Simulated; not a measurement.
# Ge_Li (−1) in a 54-atom cell of LiF (Fm-3m), part 2 of 2

One charge state (−1) of a substitutional impurity in LiF (Fm-3m), run in a cell of 54 host atoms with 1 Li taken out and 1 Ge put in.

Plane-wave PAW DFT, PBEsol; relaxation and single points of a defect supercell at fixed charge in a uniform background.

So far: Starting point; Geometry, PBEsol.

**3. Single point on the relaxed structure**

Level of this step: plane-wave PAW DFT, PBEsol; single point of a charged defect supercell on the structure relaxed with PBEsol; PAW set soft_1.

Defect states can disperse in a cell of this size, so the energy is taken again at a 2×2×2 shifted mesh, on the relaxed structure. This run also reports how far each state near the gap is spread.

The sampling is now a 2×2×2 shifted mesh.

File qm1.point/input.yaml:

```yaml
crystal:
  checkpoint: "../qm1.relax.run"
  host: checkpoint
total_charge: -1
basis:
  ecutwfc: 420
  xc_grid: 2
hamiltonian:
  xc: pbesol
  pseudopotentials: { kind: paw, paw: { folder: soft_1 }, xc_functional: pbe }
kpoints:
  mp_grid: { grid: [2, 2, 2], shift: [0.5, 0.5, 0.5] }
scf:
  occupations: { method: fermi_dirac, width: 0.01 }
  max_iter: 60
output:
  forces: true
  eigenvalues: true
  charged_corrections:
    epsilon: 2.09
    static_epsilon: 9.46
    defect_position: [0.666667, 0.666667, 0.333333]
  eigenstates: { localisation: true }
  populations: true
  band_densities: [{ bands: [v1, v1] }, { bands: [c1, c1] }]
  write_density: true
  write_potential: true
  volumetric_format: npy
checkpoint:
  read: "../qm1.relax.run"
  write: "../qm1.point.run"
  compress: false
  write_wavefunctions: false
  write_every: 100000
```

Started as:

```console
dft run input.yaml --threads 4 --pin off --max-ram 7536MiB --backend cpu --events-out ev --progress --plain --runs-dir out
```

Numbers of over 12 decimals in the logs are rounded to 6 here.

The program printed:

```text
[...]
crystal.checkpoint: the structure is that of <dir>, a `relax` run, at its step 21: its result, under pbesol at a charge of -1 e; 54 atoms read, 0 with a starting moment; crystal.structure_sha256 for this input is
[...]
Crystal: 54 atoms, lattice volume = 434.138 Å³
Basis set: ecut = 420 eV, 8441 PW (Γ), exchange–correlation on 120×120×120 points (8 copies of the dense FFT grid, shifted against one another)
Bands: 195, of which v1, the nominal top of the filled ones, is band 141 counted from 1 (140 counted from 0)
Symmetry: 1 space group operations
[...]
k-points: 4 of 8 (time reversal used)
[...]
SCF iter   6: F=-31211.524890 eV  HF=-31211.524890 eV  |F-HF|=9.82e-10  |Δ(HF+E_count)|=   2.53e-7  Δρ=2.32e-6  dr2=1.53e-8  ethr=3.55e-11  ⟨swp⟩=13.8  Hψ=5623  notcnv=0
SCF 1 converged in 6 iterations: F = -31211.524890 eV  dr2 = 1.53e-8
[...]
SCF converged after 6 iterations
Free energy (F): -31211.524890 eV
[...]
Internal energy: -31211.524890 eV  (E = F + TS)
E sigma→0 (E₀):  -31211.524890 eV
Fermi energy:    8.720798 eV
[...]
--- Forces (eV/Å), atoms counted from 1 ---
  atom   1  Li     0.00121742     0.00213362    -0.00526040
  atom   2  F      0.00441939     0.00213258    -0.00764105
  [... 12 atoms left out ...]
  atom  15  Li     0.00286840     0.00666815     0.00480473
  [... 12 atoms left out ...]
  atom  28  F      0.00206563     0.00676943    -0.02013681
  [... 3 atoms left out ...]
  atom  32  F      0.00598454    -0.02535953     0.00602664
  [... 1 atom left out ...]
  atom  34  F      0.00554720     0.01431210     0.01527854
  [... 4 atoms left out ...]
  atom  39  Li     0.00520904     0.00540428     0.00377014
  [... 4 atoms left out ...]
  atom  44  F     -0.01958674     0.00985743     0.00486472
  [... 1 atom left out ...]
  atom  46  F      0.01487818     0.00349982     0.01107785
  [... 3 atoms left out ...]
  atom  50  F      0.01615118     0.01084456     0.00072441
  atom  51  Ge    -0.04657855    -0.03773600    -0.04674108
  [... 1 atom left out ...]
  atom  53  Li     0.00331095     0.00352246     0.00396951
  [... 1 atom left out ...]
  max |Σ_I F_I| component: 4.08e-5 eV/Å
--- Charged-cell corrections in eV (Makov–Payne, q = -1.000 e, ε = 2.090 of the electrons, 9.460 with the ions) ---
[...]
E_corr1          = +1.314032  (monopole, q²α_M/2εL)
  F Makov-Payne    = n/a  (the rows are of the electrons' constant alone; dft place-levels tells what screens the charge)
[...]
--- Band table (eV) ---
[...]
[... further k-points left out ...]
--- Löwdin populations: 54 sites ---
  site symbol       q [e]
     0     Li      2.2232
     1      F      7.7230
  [... 12 atoms left out ...]
    14     Li      2.2331
  [... 12 atoms left out ...]
    27      F      7.6236
  [... 3 atoms left out ...]
    31      F      7.6232
  [... 1 atom left out ...]
    33      F      7.7155
  [... 4 atoms left out ...]
    38     Li      2.2331
  [... 4 atoms left out ...]
    43      F      7.6236
  [... 1 atom left out ...]
    45      F      7.7158
  [... 3 atoms left out ...]
    49      F      7.7160
    50     Ge     14.2305
  [... 1 atom left out ...]
    52     Li      2.2330
  [... 1 atom left out ...]
  spilling = 0.005911 (of n_electrons = 282.000000)
--- Band densities, each state counted as filled ---
  window                                       electrons  max residual (eV)  cut levels
  bands: [v1, v1]                               2.000000             2.9e-9           0
  bands: [c1, c1]                               2.000000             1.0e-4           0
```

Elapsed: 21 s, on 4 threads of Arm Neoverse V2, shared host; peak memory 1.8 GiB.

Under PBEsol at a 2×2×2 shifted mesh the largest force component on this structure is 0.05 eV/Å.

From eigenstates.tsv, first k-point; energies on the run's zero. The participation number counts the atoms that a state is spread over, of 54; bands count from 0.

| spin | band | energy (eV) | occupation | participation | largest share on | share |
| --- | --- | --- | --- | --- | --- | --- |
| both | 135 | 1.449 | 2.00 | 11.6 | F50 | 0.18 |
| both | 136 | 1.481 | 2.00 | 10.8 | F12 | 0.15 |
| both | 137 | 1.508 | 2.00 | 19.7 | F2 | 0.09 |
| both | 138 | 1.509 | 2.00 | 18.6 | F28 | 0.09 |
| both | 139 | 3.792 | 2.00 | 5.0 | Ge51 | 0.37 |
| both | 140 | 8.008 | 2.00 | 4.7 | Ge51 | 0.43 |
| both | 141 | 9.473 | 0.00 | 5.4 | Ge51 | 0.39 |
| both | 142 | 9.483 | 0.00 | 5.4 | Ge51 | 0.39 |
| both | 143 | 10.934 | 0.00 | 44.8 | F6 | 0.04 |
| both | 144 | 11.903 | 0.00 | 43.5 | Li5 | 0.04 |
| both | 145 | 12.052 | 0.00 | 44.4 | F52 | 0.04 |

Under PBEsol at the first k-point of a 2×2×2 shifted mesh, the highest filled state is spread over 5 of 54 atoms, and the lowest empty one, 1.47 eV above it, is spread over 5 of 54 atoms.

Löwdin populations of the atoms near the centre, and their excess over far atoms of the same element, which can also hold differences between inequivalent host sites (the log counts sites from 0):

| atom | distance from the centre (Å) | electrons | excess |
| --- | --- | --- | --- |
| Ge51 | 0.58 | 14.230 | - |
| F32 | 2.30 | 7.623 | -0.100 |
| F44 | 2.30 | 7.624 | -0.099 |
| F28 | 2.31 | 7.624 | -0.099 |
| F50 | 2.33 | 7.716 | -0.007 |
| F34 | 2.34 | 7.715 | -0.007 |
| F46 | 2.34 | 7.716 | -0.007 |
| Li15 | 2.61 | 2.233 | 0.010 |

Smooth density of the highest filled band in the ac plane at fractional y = 0.667, through the centre, with atoms of Li and Ge within 0.45 Å of it.

Values in Å⁻³, 13 rows by 16 columns, each cell a mean:
```
0.00 0.00 0.00 0.00 0.00 0.00 0.00 0.00 0.00 0.00 0.01 0.01 0.00 0.00 0.00 0.00
0.00 0.00 0.00 0.00 0.00 0.00 0.00 0.00 0.00 0.00 0.00 0.00 0.00 0.00 0.00 0.00
0.00 0.00 0.00 0.00 0.00 0.00 0.00 0.00 0.00 0.00 0.00 0.00 0.00 0.00 0.00 0.00
0.00 0.00 0.00 0.00 0.00 0.00 0.00 0.00 0.00 0.00 0.00 0.00 0.00 0.00 0.00 0.00
0.00 0.00 0.00 0.00 0.00 0.00 0.00 0.00 0.00 0.00 0.00 0.00 0.00 0.00 0.00 0.00
0.00 0.00 0.00 0.00 0.00 0.00 0.00 0.00 0.01 0.01 0.01 0.01 0.00 0.00 0.00 0.00
0.00 0.00 0.00 0.00 0.00 0.00 0.00 0.00 0.03 0.06 0.06 0.03 0.01 0.00 0.00 0.00
0.00 0.00 0.00 0.00 0.00 0.01 0.02 0.01 0.02 0.10 0.19 0.13 0.05 0.01 0.00 0.00
0.00 0.00 0.00 0.00 0.01 0.01 0.04 0.08 0.07 0.04 0.13 0.23 0.12 0.04 0.01 0.00
0.00 0.00 0.00 0.00 0.00 0.00 0.02 0.09 0.16 0.13 0.05 0.09 0.12 0.05 0.01 0.00
0.00 0.00 0.00 0.00 0.00 0.00 0.01 0.03 0.09 0.15 0.11 0.02 0.02 0.02 0.01 0.00
0.00 0.00 0.00 0.00 0.00 0.00 0.00 0.01 0.03 0.06 0.07 0.04 0.00 0.00 0.00 0.00
0.00 0.00 0.00 0.00 0.00 0.00 0.00 0.00 0.00 0.01 0.02 0.01 0.01 0.00 0.00 0.00
```
Columns run along a (8.5 Å), rows up along c (8.5 Å). Atoms in or near the plane, at fractional coordinates: Li at (0.01, 0.00), Li at (0.98, 0.33), Li at (0.00, 0.67), Li at (0.33, 0.00), Li at (0.32, 0.32), Li at (0.33, 0.68), Li at (0.66, 0.99), Ge at (0.64, 0.31), Li at (0.66, 0.64).

Smooth density of the lowest empty band in the ac plane at fractional y = 0.667, through the centre, with atoms of Li and Ge within 0.45 Å of it.

Values in Å⁻³, 13 rows by 16 columns, each cell a mean:
```
0.00 0.00 0.00 0.00 0.00 0.00 0.00 0.00 0.00 0.00 0.01 0.00 0.01 0.00 0.00 0.00
0.00 0.00 0.00 0.00 0.00 0.00 0.00 0.00 0.00 0.00 0.00 0.00 0.00 0.00 0.00 0.00
0.00 0.00 0.00 0.00 0.00 0.00 0.00 0.00 0.00 0.00 0.00 0.00 0.00 0.00 0.00 0.00
0.00 0.00 0.00 0.00 0.00 0.00 0.00 0.00 0.00 0.00 0.00 0.00 0.00 0.00 0.00 0.00
0.00 0.00 0.00 0.00 0.00 0.00 0.00 0.00 0.00 0.00 0.00 0.00 0.00 0.00 0.00 0.00
0.00 0.00 0.00 0.00 0.00 0.01 0.01 0.02 0.01 0.01 0.00 0.00 0.00 0.00 0.00 0.00
0.00 0.00 0.00 0.00 0.00 0.02 0.04 0.06 0.06 0.03 0.01 0.00 0.00 0.00 0.00 0.00
0.00 0.00 0.00 0.00 0.00 0.02 0.06 0.13 0.17 0.10 0.02 0.00 0.00 0.00 0.00 0.00
0.00 0.00 0.00 0.00 0.01 0.01 0.04 0.10 0.15 0.08 0.04 0.01 0.01 0.01 0.00 0.00
0.00 0.00 0.00 0.00 0.00 0.00 0.01 0.03 0.05 0.04 0.06 0.07 0.07 0.02 0.01 0.00
0.00 0.00 0.00 0.00 0.00 0.00 0.00 0.01 0.01 0.02 0.08 0.13 0.11 0.04 0.01 0.00
0.00 0.00 0.00 0.00 0.00 0.00 0.00 0.00 0.00 0.01 0.04 0.07 0.06 0.03 0.01 0.00
0.00 0.00 0.00 0.00 0.00 0.00 0.00 0.00 0.00 0.00 0.01 0.02 0.02 0.02 0.01 0.00
```
Columns run along a (8.5 Å), rows up along c (8.5 Å). Atoms in or near the plane, at fractional coordinates: Li at (0.01, 0.00), Li at (0.98, 0.33), Li at (0.00, 0.67), Li at (0.33, 0.00), Li at (0.32, 0.32), Li at (0.33, 0.68), Li at (0.66, 0.99), Ge at (0.64, 0.31), Li at (0.66, 0.64).

Electrostatic potential energy in the ac plane at fractional y = 0.667, through the centre, with atoms of Li and Ge within 0.45 Å of it. With pseudopotentials it is smooth inside the atoms' cores, unlike the true potential.

Ten even steps from '0' (-28 eV) to '9' (9 eV), each cell a mean:
```
015899730279985003899984
546899975479998534799998
888999998889999877899999
999999999999999999999999
999999889999999999999999
899998657999998899999876
379998412699985468999841
038998500389984015899850
026999841279995002799973
547999986689998523799997
888999999899999876899999
999999999999999999999999
999999999999999999999999
999998789998767899999877
689997436898533579999622
169997201688534447999720
048998510389734445899851
468999853489963433799985
889999987789995333699999
999999999999999766799999
999999999999999988899999
799998768999988889999976
369998423799974368999862
027998400389972016999961
```
Columns run along a (8.5 Å; values clipped at the 3rd and 97th percentile), rows up along c (8.5 Å). Atoms in or near the plane, at fractional coordinates: Li at (0.01, 0.00), Li at (0.98, 0.33), Li at (0.00, 0.67), Li at (0.33, 0.00), Li at (0.32, 0.32), Li at (0.33, 0.68), Li at (0.66, 0.99), Ge at (0.64, 0.31), Li at (0.66, 0.64).

From the caveats of place-levels on the PBEsol run of this state at a 2×2×2 shifted mesh, each cut to its opening words:

- charge −1: its alignment with the host at atomic sites is doubtful: the cell is too small to show whether the defect's potential has decayed: take a larger one

**4. Outcome**

```
charge                                                                 : −1
total moment                                                           : none, the run has no spin polarisation
energy gained in the first finished relaxation of this state as set up : 5.56 eV, from the randomly displaced start
largest displacement from the ideal sites                              : 0.58 Å
neighbours of Ge51                                                     : F 2.12, F 2.12, F 2.12, Li 2.55, Li 2.55, Li 2.55 Å
correction by place-levels, image charge and alignment (PBEsol)        : -0.12 eV
move of Ge51 off its site                                              : 0.58 Å
highest filled state at the first k-point                              : spread over 5 of 54 atoms
lowest empty state at the first k-point                                : 1.47 eV above it, spread over 5 of 54 atoms
```

At charge −1 the cell relaxes by 5.56 eV from its start (a figure that depends in part on that start) in its first finished relaxation; after the last one (PBEsol) atoms stand up to 0.58 Å from the ideal sites; at the first k-point the highest filled state is spread over 5 of 54 atoms and the lowest empty one lies 1.47 eV above it. place-levels (PBEsol) holds charge −1 at 0 μB, and puts (0/−1) at 7.21 eV above the valence top, with a gap of 9.06 eV. The energy fell by 5.559 eV from the randomly displaced start; against the sites as typed, Ge51 ends farthest off, by 0.58 Å, once the mean shift is taken out. Against a neutral run at the same places, place-levels reads the difference in charge as narrow (0.84 Å where it is widest against the cell, wide from 1.20 Å); the carrier so read can be that of either run. Keep in mind: the images are only 8.5 Å apart; PBEsol makes the gap too small and tends to spread out bound carriers.

[Logs are printed without paths, hosts, clocks, repeated set-up lines and the standing remarks that a program may print on its own settings, such as how far it seeks lower states.]

[Hosts, paths, dates, database ids (printed as entryN), source tags and the programs' standing remarks are cut or masked in the printed files.]

[A defect's name tells the site on which it was built; relaxed atoms can leave that site.]

[For some hosts the program warned that the k-mesh of the response run may be too coarse for force constants and the static dielectric constant; such warnings are not shown here.]
